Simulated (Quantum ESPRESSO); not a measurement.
# FePt3 (Isoferroplatinum): energy over the lowest, ferro + against volume, fitted and tested on a withheld row

System: FePt3 (Isoferroplatinum), 1 Fe and 3 Pt in the cell, space group Pm-3m. From the study “FePt3 (Isoferroplatinum): magnetism against volume”.

Method: PBE; plane waves with GBRV 1.5 PBE potentials (Quantum ESPRESSO 7.5). Settings shared by all rows: cutoff 544.23 eV, fermi-dirac occupations, smearing width 0.05 eV.

The table, with one value held back:

| volume (factor) | energy over the lowest, ferro + (meV an atom) |
| --- | --- |
| 0.92 | 187.0 |
| 0.96 | 86.0 |
| 1 | ? |
| 1.04 | 20.1 |
| 1.08 | 37.2 |

Q: What energy over the lowest, ferro + should the row at volume = 1 factor hold? Fit a suitable law to the other rows.

**Law.** Energy against volume follows the Birch–Murnaghan form, which is a polynomial in the Eulerian strain: second order (which fixes B′ at 4), a parabola in t = (V/1)^(−2/3) − 1. In symbols, E = c0 + c1 t + c2 t², with energy over the lowest, ferro + in meV an atom.

**Fit.** Least squares on 4 rows gives c0 = 33.57, c1 = 1208.64 and c2 = 25740.6.

| volume (factor) | t | computed | fit | computed − fit |
| --- | --- | --- | --- | --- |
| 0.92 | 0.057162 | 187.0 | 186.76 | 0.24 |
| 0.96 | 0.027588 | 86.0 | 86.51 | -0.51 |
| 1.04 | -0.025808 | 20.1 | 19.52 | 0.58 |
| 1.08 | -0.050013 | 37.2 | 37.51 | -0.31 |

The slope vanishes at t = -0.02348, so the minimum lies at V = 1 × (1 + t)^(−3/2) = 1.036. That is the minimum of this magnetic state alone.

**Prediction.** At volume = 1 factor, t = 0, so the law predicts 33.57 meV an atom. The computed value is 33.7 meV an atom, 0.13 above the prediction. The row lies between fitted rows, so this is an interpolation.

Wall times in the study that this comes from, which may hold more runs than are used here (Quantum ESPRESSO's pw.x, SCF, FePt3, cutoff 544.2 eV), all on 2 MPI ranks of Intel Xeon at 2.50GHz (Skylake/Cascade Lake), shared host:

| level | atoms | k-mesh | runs | wall time |
| --- | --- | --- | --- | --- |
| PBE, spin-polarised | 4 | 8×8×8 | 5 | 2 to 3.8 min each |
| PBE, spin-polarised | 8 | 8×4×8 | 5 | 16 to 21 min each |
| PBE | 4 | 8×8×8 | 5 | 85 s to 1.7 min each |

[Hosts, paths, dates, database ids (printed as entryN), source tags and the programs' standing remarks are cut or masked in the printed files.]

[Where a cell is said to come from a database of computed structures, the database is the Materials Project.]
